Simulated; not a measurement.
**CdSe (Cadmoselite): G0W0 under other settings**

A base run on CdSe (Cadmoselite), then changed inputs.

Calculated with an electronic-structure code; G0W0 on PBE, plane waves, PAW.

The database entry behind the starting cell differs from later determinations by our own check (inner coordinate of an old entry), so it need not match the best structure at ambient conditions.

## Step 1: Starting point

It takes space group P6_3mc (No. 186, hexagonal). Conventional cell: a = 4.300 Å, b = 4.300 Å, c = 7.020 Å, α = 90.00°, β = 90.00°, γ = 120.00°. Nearest to Cd lie 4 Se at 2.61 to 2.70 Å. Nearest to Se lie 4 Cd at 2.61 to 2.70 Å. Farther neighbours and most contacts between anions are not listed.

The cell and positions come from the Crystallography Open Database and are kept as given unless a step says otherwise. The default PAW set here is soft_2. Its files were made with PBE.

## Step 2: The base run: 6×6×2 mesh, 118 empty bands, screening to 60 eV

G0W0 replaces the xc potential by the self-energy, built once from these orbitals. Only a window of levels is corrected, while the sums run over the empty bands that the input names.

input.yaml reads:

```yaml
crystal:
  lattice:
    - [4.3, 0.0, 0.0]
    - [-2.15, 3.7239092363, 0.0]
    - [0.0, 0.0, 7.02]
  atoms:
    - { symbol: Cd, position: [0.3333333333, 0.6666666667, 0.0] }
    - { symbol: Cd, position: [0.6666666667, 0.3333333333, 0.5] }
    - { symbol: Se, position: [0.3333333333, 0.6666666667, 0.385] }
    - { symbol: Se, position: [0.6666666667, 0.3333333333, 0.885] }
kpoints:
  mp_grid: { grid: [6, 6, 2] }
hamiltonian:
  xc: pbe
scf:
  occupations: { method: fixed }
gw:
  n_empty_bands: 118
  ecut_chi: 60
  qp_bands: [v2, c2]
  qp_kpoints: band_edges
  screening: { model: contour_deformation }
```

Command:

```console
> dft run input.yaml --threads 3 --pin off --max-ram 92160MiB --backend cuda --events-out ev --progress --plain --runs-dir out --devices 1 --max-vram 13GiB
```

Numbers of over 12 decimals in the logs are rounded to 6 here.

Output:

```text
GPUs: using 1 of 1 available (devices: 1).
Engine: dft, x86_64-unknown-linux-gnu
Pseudopotentials: kind: paw
Pseudopotential: Cd, paw, valence charge 20, recommended cutoff 420 eV (normal), Cd.paw
Pseudopotential: Se, paw, valence charge 16, recommended cutoff 420 eV (normal), Se.paw
Functional definition: PBE
  parameter kappa = 0.804
  parameter beta = 0.066725
  exchange = pbe_x(kappa = kappa, mu = beta*pi^2/3)
  correlation = pbe_c(beta = beta)
device memory: the entry about to start is reckoned to put 1.9 GiB on a device that reports 46.8 GiB free (of which the cap on the GPU budget leaves the run 13.0 GiB)
GPU FFT provider: cuFFT
GPU libraries: cuBLAS 13.8.2, cuFFT 12.4.0, cuSOLVER 12.3.4
Crystal: 4 atoms, lattice volume = 112.410 Å³
Basis set: ecut = 420 eV, 2189 PW (Γ)
Bands: 44, of which v1, the nominal top of the filled ones, is band 36 counted from 1 (35 counted from 0)
Symmetry: 12 space group operations
Space group: P63mc (ITA 186), of the structure as read, at distance tolerance 4.8e-5 Å
k-points: 14 of 72
Non-local potential: Cd, projectors of the file, l = 0: 3, l = 1: 2, l = 2: 2, l = 3: 1
Non-local potential: Se, projectors of the file, l = 0: 2, l = 1: 2, l = 2: 3, l = 3: 1
PAW form: soft (Blöchl's): semilocal exchange-correlation on the pseudo side does not see the compensation charge
PAW one-centre angular grid: Cd, 590 points (default); XC on 64 Gauss nodes
PAW one-centre angular grid: Se, 590 points (default); XC on 64 Gauss nodes
Initial density: superposition of atomic densities (neutral atoms: chi_scale 0, normalization atom), corrected by the library's trained network
Initial wavefunctions: pseudopotential atomic-orbital guess
GPU buffer pool allocated for 43200 grid points (all kernels)
GPU transforms: local potential and band sums: pruned to the plane-wave sphere, on 30×30×48
Functional: x = pbe(κ = 0.804, μ = 0.219515), c = pbe(β = 0.066725)
SCF iter   1: F=—  HF=-27449.505202 eV  |F-HF|=—  |Δ(HF+E_count)|=         —  Δρ=8.78e-4  dr2=1.66e-3  ethr=1.77e-3  ⟨swp⟩=4.9  Hψ=1878  notcnv=0  defer=82
preconditioner: auto → Resta (q_TF=auto, 2.533 Å⁻¹)  ε∞=4.0  [insulator: Δε(μ)=0.690 eV  Ē_g=12.150 eV  n_scr=34 (ndim 8)  ℏωp=21.0 eV  f_vac=0.201  ε∞_Penn≈4.0]
SCF iter   2: F=—  HF=-27449.506388 eV  |F-HF|=—  |Δ(HF+E_count)|=   1.19e-3  Δρ=4.85e-4  dr2=4.64e-4  ethr=2.31e-6  ⟨swp⟩=2.0  Hψ=1021  notcnv=0  defer=83
SCF iter   3: F=—  HF=-27449.506435 eV  |F-HF|=—  |Δ(HF+E_count)|=   4.68e-5  Δρ=2.04e-4  dr2=3.83e-5  ethr=6.45e-7  ⟨swp⟩=2.0  Hψ=853  notcnv=0  defer=83
SCF iter   4: F=—  HF=-27449.506454 eV  |F-HF|=—  |Δ(HF+E_count)|=   1.90e-5  Δρ=9.26e-5  dr2=1.04e-5  ethr=5.33e-8  ⟨swp⟩=2.7  Hψ=1017  notcnv=0  defer=51
[...]
E_xc         = -562.472552
  E_vxc        = -640.383082  (∫ρ·V_xc dr)
  E_paw        = -11989.165819  (= ΣΔE_a)
  E_vpaw       = -642.080301  (= ΣTr[D̂ρ^β])
  E_aug_tail   = -0.001150  (compensation charges beyond the density's cutoff)
  E_ewald      = -8323.002769
  E_smearing   = -0.000000  (= −TS)
  E_closure    = -0.000000  (closes the sum)
  Σ components = -27449.506470   (vs F -27449.506470, Δ=0.00e0)
--- Band table (eV; the first three rows and the last of 14) ---
  k-point 0: bands = [... 32 lower, 6.7613, 7.4679, 7.4769, 7.4769, 8.1800, 9.5997, 13.3658, 13.3658, ... 4 higher]
  k-point 1: bands = [... 32 lower, 7.1043, 7.1043, 7.1043, 7.1043, 9.8167, 9.8167, 13.2994, 13.2994, ... 4 higher]
  k-point 2: bands = [... 32 lower, 6.0578, 6.4284, 7.2612, 7.2807, 9.4952, 10.5859, 12.7608, 13.6857, ... 4 higher]
  k-point 13: bands = [... 32 lower, 4.9946, 4.9946, 6.4237, 6.4237, 11.2799, 11.2799, 13.3973, 13.3973, ... 4 higher]
--- G₀W₀: contour deformation, 7 samples at zero and on the imaginary axis and 1 off it, 72 q-points, 118 empty bands' worth ---
  eigenvalues of the whole cell's RPA ε∞ on this k-mesh (on a slab, of 1 + 4πα/V) = 15.6259, 15.6259, 15.8775; static W/v taken at q = 0 is 0.063429
  bands read: the sum over 154 bands ends inside a degenerate multiplet in 2 slots, whose members it reads at an even weight; the widest, k=1: bands 153 to 156 (counted from 1) at 2/4 each
  gw.qp_kpoints: band_edges: 10 of 14 stored k-points solved, in 1 pass; an edge of the gap read off the rows below is read off those points alone
    valence top: of the k-points left out ik 8 came nearest to being solved in a further pass, in band 36 (counted from 1, as in the quasiparticle table): it holds the edge there only if its correction is more favourable than any solved in that band by at least 0.557 eV; those differ by 0.158 eV
    conduction bottom: of the k-points left out ik 8 came nearest to being solved in a further pass, in band 37 (counted from 1, as in the quasiparticle table): it holds the edge there only if its correction is more favourable than any solved in that band by at least 2.337 eV; those differ by 0.167 eV
    ik  band        ε_KS         Σx   Σc(E_QP)       V_xc       Z   E_QP_lin       E_QP  E_QP is
     0    35      7.4769   -19.8757     2.1785   -17.4748  0.7287     7.2509     7.2545  root
     0    36      7.4769   -19.8757     2.1785   -17.4748  0.7287     7.2509     7.2545  root
     0    37      8.1800    -9.3881    -3.1359   -12.8669  0.7581     8.5324     8.5229  root
     0    38      9.5997    -8.5231    -3.5625   -12.4852  0.7548    10.0137     9.9993  root
     1    35      7.1043   -19.4148     2.3131   -16.8215  0.7257     6.8180     6.8241  root
     1    36      7.1043   -19.4148     2.3131   -16.8215  0.7257     6.8180     6.8241  root
     1    37      9.8167    -9.1606    -3.4725   -13.0571  0.7508    10.2576    10.2407  root
     1    38      9.8167    -9.1606    -3.4725   -13.0571  0.7508    10.2576    10.2407  root
[...]
13    35      6.4237   -18.2252     2.5330   -15.3318  0.7152     6.0516     6.0633  root
    13    36      6.4237   -18.2252     2.5330   -15.3318  0.7152     6.0516     6.0633  root
    13    37     11.2799    -8.1039    -3.9204   -12.4559  0.7430    11.7302    11.7115  root
    13    38     11.2799    -8.1039    -3.9204   -12.4559  0.7430    11.7302    11.7115  root
[key lines of the parts left out:]
SCF converged after 6 iterations
Free energy (F): -27449.506470 eV
Fermi energy:    7.476923 eV
```

Wall time 24 s (1 × NVIDIA H100 80GB HBM3 (shared by 6 runs) with 3 threads of AMD EPYC 7R13 (Zen 3), shared host); peak memory 1.2 GiB; 26 s of CPU time.

The column dr2 measures how far the density is from self-consistency, as an energy; F and HF (Harris–Foulkes) agree once it is small.

Numbers from this step:

```yaml
bands_summed: 154
rpa_eps_infinity_on_this_mesh_eigenvalues: 15.63, 15.63, 15.88
plane_waves_in_the_screening_matrix: 123
q_points_in_the_mesh: 72
g0w0_gap_on_the_mesh: 1.268 eV
k_of_the_valence_top: 0, 0, 0
k_of_the_conduction_bottom: 0, 0, 0
starting_gap_on_the_mesh: 0.7031 eV
z_at_the_valence_top: 0.7287
z_at_the_conduction_bottom: 0.7581
least_direct_g0w0_gap_on_the_computed_points: 1.268 eV
```

The gap on the mesh goes from 0.70 eV to 1.27 eV, a correction of +0.57 eV. Between the two edge states, bare exchange in place of the xc potential would open the gap by 5.88 eV, and correlation takes back 5.31 eV.

## Step 3: Variant: norm-conserving files, smooth pair densities

This step: G0W0 on PBE, plane waves, norm-conserving pseudopotentials.

input.yaml: that of step 2 with these lines changed.

```diff
@@ -14,2 +14,3 @@
   xc: pbe
+  pseudopotentials: { kind: nc }
 scf:
@@ -17,4 +18,4 @@
 gw:
-  n_empty_bands: 118
-  ecut_chi: 60
+  n_empty_bands: 182
+  ecut_chi: 80
   qp_bands: [v2, c2]
@@ -22 +23,2 @@
   screening: { model: contour_deformation }
+  pair_densities: pseudo
```

Output:

```text
GPUs: using 1 of 1 available (devices: 1).
[...]
GPU FFT provider: cuFFT
GPU libraries: cuBLAS 13.8.2, cuFFT 12.4.0, cuSOLVER 12.3.4
Crystal: 4 atoms, lattice volume = 112.410 Å³
Basis set: ecut = 1170.089609 eV, 10173 PW (Γ)
Bands: 44, of which v1, the nominal top of the filled ones, is band 36 counted from 1 (35 counted from 0)
Symmetry: 12 space group operations
[...]
k-points: 14 of 72
[...]
GPU buffer pool allocated for 184320 grid points (all kernels)
[...]
SCF iter   1: F=—  HF=-16136.450206 eV  |F-HF|=—  |Δ(HF+E_count)|=         —  Δρ=6.44e-2  dr2=4.23e0  ethr=3.10e-3  ⟨swp⟩=5.4  Hψ=2163  notcnv=0  defer=80
[...]
SCF iter   8: F=-16134.857846 eV  HF=-16134.857846 eV  |F-HF|=5.16e-8  |Δ(HF+E_count)|=   2.35e-6  Δρ=5.38e-6  dr2=2.50e-8  ethr=1.39e-10  ⟨swp⟩=14.1  Hψ=3405  notcnv=0
SCF 1 converged in 8 iterations: F = -16134.857846 eV  dr2 = 2.50e-8
[...]
NSCF: frozen V_eff on 14 k-points
[...]
G₀W₀ screening: q 1/14
[... further progress lines ...]
SCF converged after 8 iterations
Free energy (F): -16134.857846 eV
[...]
Internal energy: -16134.857846 eV  (E = F + TS)
E sigma→0 (E₀):  -16134.857846 eV
Fermi energy:    7.778247 eV
[...]
--- Band table (eV; the first three rows and the last of 14) ---
  k-point 0: bands = [... 32 lower, 7.0633, 7.7698, 7.7782, 7.7782, 8.4806, 9.9023, 13.6732, 13.6732, ... 4 higher]
  k-point 1: bands = [... 32 lower, 7.4061, 7.4061, 7.4061, 7.4061, 10.1185, 10.1185, 13.6028, 13.6028, ... 4 higher]
[...]
0    38      9.9023    -7.6430    -3.6147   -11.3601  0.7545    10.0054    10.0048  root
     1    35      7.4061   -18.6476     2.7216   -15.0135  0.7247     6.3752     6.4936  root ?
     1    36      7.4061   -18.6476     2.7216   -15.0135  0.7247     6.3752     6.4936  root ?
     1    37     10.1185    -8.4085    -3.4478   -11.8509  0.7504    10.1130    10.1130  root
     1    38     10.1185    -8.4085    -3.4478   -11.8509  0.7504    10.1130    10.1130  root
     2    35      7.5628   -18.7978     2.6715   -15.2175  0.7256     6.5371     6.6541  root ?
     2    36      7.5827   -18.5397     2.7723   -14.8408  0.7224     6.5324     6.6561  root ?
     2    37      9.7960    -9.7530    -2.9636   -12.5354  0.7460     9.6167     9.6149  root
     2    38     10.8884    -8.1646    -3.6721   -11.9170  0.7445    10.9690    10.9686  root
     3    35      7.1234   -18.2904     2.7688   -14.6106  0.7216     6.0935     6.2124  root ?
     3    36      7.1234   -18.2904     2.7688   -14.6106  0.7216     6.0935     6.2124  root ?
     3    37     10.9683    -8.7333    -3.5836   -12.3020  0.7414    10.9534    10.9534  root
     3    38     10.9683    -8.7333    -3.5836   -12.3020  0.7414    10.9534    10.9534  root
[...]
11    35      6.6310   -17.5754     2.9130   -13.7428  0.7137     5.5873     5.7114  root ?
    11    36      6.6310   -17.5754     2.9130   -13.7428  0.7137     5.5873     5.7114  root ?
    11    37     11.3531    -7.3816    -3.7893   -11.2543  0.7450    11.4369    11.4365  root
    11    38     11.3531    -7.3816    -3.7893   -11.2543  0.7450    11.4369    11.4365  root
    13    35      6.7264   -17.7146     2.9298   -13.8559  0.7143     5.6713     5.7975  root ?
    13    36      6.7264   -17.7146     2.9298   -13.8559  0.7143     5.6713     5.7975  root ?
    13    37     11.5834    -7.2151    -3.9515   -11.3233  0.7428    11.7418    11.7401  root
    13    38     11.5834    -7.2151    -3.9515   -11.3233  0.7428    11.7418    11.7401  root
```

Run time: 29 s. Hardware: 1 × NVIDIA H100 80GB HBM3 (shared by 6 runs) with 3 threads; peak memory 1.7 GiB.

The G0W0 gap on the mesh is 1.520 eV.

Against the base:

```tsv
setting	base	variant
files	default PAW	norm-conserving
empty bands	118	182
screening cutoff (eV)	60	80
pair densities	-	pseudo
```

```tsv
quantity	variant	base
starting gap on the mesh	0.702	0.703
G0W0 gap on the mesh	1.520	1.268
least direct G0W0 gap on the computed points	1.520	1.268
Z at the valence top	0.728	0.729
Z at the conduction bottom	0.758	0.758
```

## Step 4: Outcome

```
base                                         : 1.27 eV, 24 s
norm-conserving files, smooth pair densities : 1.52 eV, 29 s
```

What this shows: Norm-conserving files, smooth pair densities: the gap moves by +0.25 eV (the plane-wave cutoff goes from 420 to 1170.09 eV). The variant differs from the base in files, empty bands, screening cutoff and pair densities together, so the change can't be laid to one of them. All runs here use a coarse mesh and modest cutoffs; they test settings and are not final values. The 6×6×2 mesh is coarse for this cell (its supercell is 14 Å along the shortest edge). The RPA ε∞ on it, from the PBE start, is 15.63 and 15.88; such meshes misread the long-range screening, most where the gap is narrow. The many-body steps are scalar-relativistic: spin-orbit coupling is not in them.

[Paths, hosts, dates, memory and timing lines, banners, echoed tables and standing remarks are left out of the program output.]

[Logs are printed without paths, hosts, clocks, repeated set-up lines and the standing remarks that a program may print on its own settings, such as how far it seeks lower states.]

[Runs of the session that timed out or met a known fault of the program may be left out.]

[Cells called generated may have been cut or substituted from an entry of the Crystallography Open Database or the Materials Project.]

[Hosts, paths, dates, database ids (printed as entryN), source tags and the programs' standing remarks are cut or masked in the printed files.]
